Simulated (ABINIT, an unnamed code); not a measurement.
# Do two plane-wave codes agree on AgCl (Pm-3m)?, part 2 of 2

At matched settings, how closely do two programs agree for AgCl (Pm-3m)?

ABINIT 10.8.3 and the unnamed code; LDA and many-body steps on it, plane waves. Known limits of the many-body steps: not at the basis limit; d shell near the gap, gap tends to lie low; no spin-orbit coupling; coarse k mesh.

So far. Step 4 (ABINIT, norm-conserving, Godby-Needs plasmon pole): The gap on the mesh goes from 0.27 eV to 1.70 eV, a correction of +1.43 eV. Step 5 (unnamed code, norm-conserving, Godby-Needs plasmon pole): Against G0W0 in ABINIT (4×4×4 mesh, 62 bands, screening to 141.5 eV, Godby-Needs plasmon pole), the gap moves by −0.025 eV.

In doubt: one-shot GW on d or f shells is unsure (steps 5, 6, 7), so the values of those runs are not to be relied on.

## 6. The unnamed code, PAW, contour deformation

This step: G0W0 on LDA, plane waves, PAW.

The input, input.yaml:

```yaml
crystal:
  lattice:
    - [3.433973, 0.0, 0.0]
    - [0.0, 3.433973, 0.0]
    - [0.0, 0.0, 3.433973]
  atoms:
    - { symbol: Ag, position: [0.0, 0.0, 0.0] }
    - { symbol: Cl, position: [0.5, 0.5, 0.5] }
kpoints:
  mp_grid: { grid: [4, 4, 4] }
hamiltonian:
  xc: lda
scf:
  occupations: { method: fixed }
gw:
  n_empty_bands: 49
  ecut_chi: 141.5
  qp_bands: [v2, c2]
  qp_kpoints: [[0.5, 0.0, 0.0], [0.0, 0.0, 0.0]]
  screening: { model: contour_deformation }
```

Started as:

```
$ dft run input.yaml --threads 4 --pin off --max-ram 5529MiB --backend cpu --events-out ev --progress --plain --runs-dir out
```

Numbers of over 12 decimals in the logs are rounded to 6 here.

Output:

```text
[...]
Crystal: 2 atoms, lattice volume = 40.494 Å³
Basis set: ecut = 420 eV, 751 PW (Γ)
Bands: 17, of which v1, the nominal top of the filled ones, is band 13 counted from 1 (12 counted from 0)
Symmetry: 48 space group operations
[...]
k-points: 10 of 64
[...]
SCF iter   1: F=—  HF=-8502.510725 eV  |F-HF|=—  |Δ(HF+E_count)|=         —  Δρ=1.04e-2  dr2=3.91e-2  ethr=1.77e-3  ⟨swp⟩=4.1  Hψ=671  notcnv=0  defer=15
[...]
SCF iter   6: F=-8502.497997 eV  HF=-8502.497997 eV  |F-HF|=2.03e-8  |Δ(HF+E_count)|=   1.04e-6  Δρ=1.07e-5  dr2=3.66e-8  ethr=3.85e-10  ⟨swp⟩=3.3  Hψ=674  notcnv=0
SCF 1 converged in 6 iterations: F = -8502.497997 eV  dr2 = 3.66e-8
[...]
NSCF: frozen V_eff on 10 k-points
G₀W₀ screening: q 1/10
[... further progress lines ...]
SCF converged after 6 iterations
Free energy (F): -8502.497997 eV
[...]
Internal energy: -8502.497997 eV  (E = F + TS)
E sigma→0 (E₀):  -8502.497997 eV
Fermi energy:    8.136298 eV
[...]
--- Band table (eV; the first three rows and the last of 10) ---
  k-point 0: bands = [... 9 lower, 6.2644, 6.6290, 6.6290, 6.6290, 8.3955, 17.2984, 17.2984, 21.4641]
  k-point 1: bands = [... 9 lower, 6.1798, 6.2900, 7.5597, 7.5597, 10.3778, 16.4903, 17.2770, 19.2042]
  k-point 2: bands = [... 9 lower, 6.3159, 6.6429, 8.1363, 8.1363, 12.7414, 13.4122, 17.2507, 17.8143]
  k-point 9: bands = [... 9 lower, 6.5905, 7.9383, 7.9383, 7.9383, 12.6277, 12.6277, 12.6277, 14.5086]
--- G₀W₀: contour deformation, 8 samples at zero and on the imaginary axis and 2 off it, 64 q-points, 49 empty bands' worth ---
[...]
0    12      6.6290   -20.5929     3.5467   -16.7345  0.7067     6.3138     6.3173  root
     0    13      6.6290   -20.5929     3.5467   -16.7345  0.7067     6.3138     6.3173  root
     0    14      8.3955    -8.8735    -3.9115   -13.5712  0.7825     9.1949     9.1816  root
     0    15     17.2984    -8.0683    -4.4800   -13.4769  0.7715    18.2535    18.2269  root
     2    12      8.1363   -27.0389     4.0058   -22.7379  0.7307     7.8388     7.8411  root
     2    13      8.1363   -27.0389     4.0058   -22.7379  0.7307     7.8388     7.8411  root
     2    14     12.7414    -6.9860    -4.2820   -12.0297  0.7796    13.5193    13.5031  root
     2    15     13.4122   -10.3540    -5.1943   -16.5315  0.7192    14.4323    14.3954  root
```

Run time: 2.5 s. Hardware: 4 threads of Arm Neoverse V2, shared host; peak memory 0.29 GiB.

Numbers from this step:

* G0W0 gap on the points computed: 1.341 eV
* starting gap on the mesh: 0.2592 eV
* Z at the valence top: 0.7307
* Z at the conduction bottom: 0.7825
* k of the valence top: 0, 0, -0.5
* k of the conduction bottom: 0, 0, 0
* gap by the linearised equation: 1.356 eV

Against G0W0 in ABINIT (4×4×4 mesh, 62 bands, screening to 141.5 eV, Godby-Needs plasmon pole), the gap moves by −0.363 eV.

## 7. The unnamed code, norm-conserving, contour deformation

This step: G0W0 on LDA, plane waves, norm-conserving pseudopotentials.

input.yaml, as its differences from that of step 6:

```diff
@@ -12,2 +12,3 @@
   xc: lda
+  pseudopotentials: { kind: nc, accuracy: standard }
 scf:
@@ -20 +21,4 @@
   screening: { model: contour_deformation }
+  pair_densities: pseudo
+basis:
+  ecutwfc: 1061.24
```

Output:

```text
[...]
Crystal: 2 atoms, lattice volume = 40.494 Å³
Basis set: ecut = 1061.24 eV, 3191 PW (Γ)
Bands: 17, of which v1, the nominal top of the filled ones, is band 13 counted from 1 (12 counted from 0)
Symmetry: 48 space group operations
[...]
k-points: 10 of 64
[...]
0    14      8.4366    -7.2942    -3.8743   -11.8850  0.7816     9.1638     9.1531  root
     0    15     17.3430    -7.1179    -4.4260   -12.3683  0.7711    18.1873    18.1673  root
     2    12      8.1778   -23.6984     4.1045   -18.9229  0.7298     7.4932     7.5068  root
     2    13      8.1778   -23.6984     4.1045   -18.9229  0.7298     7.4932     7.5068  root
     2    14     12.7816    -5.7700    -4.2684   -10.7166  0.7787    13.4724    13.4599  root
     2    15     13.4512    -8.1800    -5.1006   -14.0266  0.7180    14.2171    14.1972  root
[key lines of the parts left out:]
SCF converged after 7 iterations
Free energy (F): -4663.951211 eV
Fermi energy:    8.177788 eV
```

It took 3.7 s on 4 threads; peak memory 0.34 GiB.

Numbers from this step:

```
G0W0 gap on the points computed : 1.646 eV
starting gap on the mesh        : 0.2588 eV
k of the valence top            : 0, 0, -0.5
k of the conduction bottom      : 0, 0, 0
gap by the linearised equation  : 1.671 eV
```

Against G0W0 in the unnamed code (4×4×4 mesh, 62 bands, screening to 141.5 eV, contour deformation), the gap moves by +0.306 eV.

## 8. Side by side

Times are wall times on the hardware named with each run, good to a factor of about two. A run's time includes the screening step that it read.

| run | mesh | bands | screening cutoff (eV) | DFT gap (eV) | gap on the mesh (eV) | direct (eV) | ε∞ used | time |
| --- | --- | --- | --- | --- | --- | --- | --- | --- |
| ABINIT, norm-conserving, Godby-Needs plasmon pole | 4×4×4 | 62 | 141.5 | 0.273 | 1.704 | 3.291 | 8.35 | - |
| unnamed code, norm-conserving, Godby-Needs plasmon pole | 4×4×4 | 62 | 141.5 | 0.259 | 1.679 | - | 8.25 | 3.1 s |
| unnamed code, PAW, contour deformation | 4×4×4 | 62 | 141.5 | 0.259 | 1.341 | - | 8.26 | 2.5 s |
| unnamed code, norm-conserving, contour deformation | 4×4×4 | 62 | 141.5 | 0.259 | 1.646 | - | 8.25 | 3.7 s |

## 9. What came out

| Item | Value |
| --- | --- |
| ABINIT, norm-conserving, Godby-Needs plasmon pole | 1.704 eV |
| unnamed code, norm-conserving, Godby-Needs plasmon pole | 1.679 eV |
| unnamed code, PAW, contour deformation | 1.341 eV |
| unnamed code, norm-conserving, contour deformation | 1.646 eV |
| known limits | not at the basis limit; d shell near the gap, gap tends to lie low; no spin-orbit coupling; coarse k mesh |

**Reading.** The unnamed code, norm-conserving, Godby-Needs plasmon pole lies −0.025 eV from ABINIT, norm-conserving, Godby-Needs plasmon pole; the starts differ by −0.014 eV and the shifts by −0.011 eV. The unnamed code solves the quasiparticle equation for its root while ABINIT linearises it; linearised, the unnamed code gives 1.684 eV, −0.020 eV from ABINIT. The unnamed code, PAW, contour deformation lies −0.363 eV from ABINIT, norm-conserving, Godby-Needs plasmon pole; the starts differ by −0.014 eV and the shifts by −0.350 eV. The unnamed code solves the quasiparticle equation for its root while ABINIT linearises it; linearised, the unnamed code gives 1.356 eV, −0.348 eV from ABINIT. The unnamed code, norm-conserving, contour deformation lies −0.058 eV from ABINIT, norm-conserving, Godby-Needs plasmon pole; the starts differ by −0.014 eV and the shifts by −0.043 eV. The unnamed code solves the quasiparticle equation for its root while ABINIT linearises it; linearised, the unnamed code gives 1.671 eV, −0.033 eV from ABINIT. Rows with PAW differ in potentials and in the treatment of core-valence exchange; only pairs with norm-conserving files and the same frequency model test the programs themselves. The unnamed code builds its density on the GW mesh itself and its time holds the whole chain; ABINIT read a density from a denser mesh. Bands and cutoff are finite, so the gap is not at the basis limit. The miss can reach some tenths of an eV and take either sign; the mesh is an error of its own. In the G0W0 runs levels were corrected at 2 k points alone, so a gap called «on the mesh» is the least over those, and an edge elsewhere would be missed. The 4×4×4 mesh is coarse for this cell (its supercell is 14 Å along the shortest edge). The RPA ε∞ on it, from the LDA start, is 8.25; such meshes misread the long-range screening, most where the gap is narrow. A d shell, filled or nearly so, lies near the gap. One-shot GW converges very slowly in bands there, not always from below, and on a semilocal start the gap tends to come out low; starts rich in exact exchange can overshoot instead. The many-body steps are scalar-relativistic: spin-orbit coupling is not in them.

[Paths, hosts, dates, memory and timing lines, banners, echoed tables and standing remarks are left out of the program output.]

[Logs are printed without paths, hosts, clocks, repeated set-up lines and the standing remarks that a program may print on its own settings, such as how far it seeks lower states.]

[Runs of the session that timed out or met a known fault of the program may be left out.]

[Hosts, paths, dates, database ids (printed as entryN), source tags and the programs' standing remarks are cut or masked in the printed files.]

[G0W0 gaps are taken among the corrected bands and points alone; a level outside them can change the order at an edge.]

[Where the unnamed code stands beside ABINIT at settings called matched, ABINIT's density can come from a denser mesh and the files from another edition; pairs whose starting gaps differed by over 0.03 eV were left out, so agreement reads better than it is.]
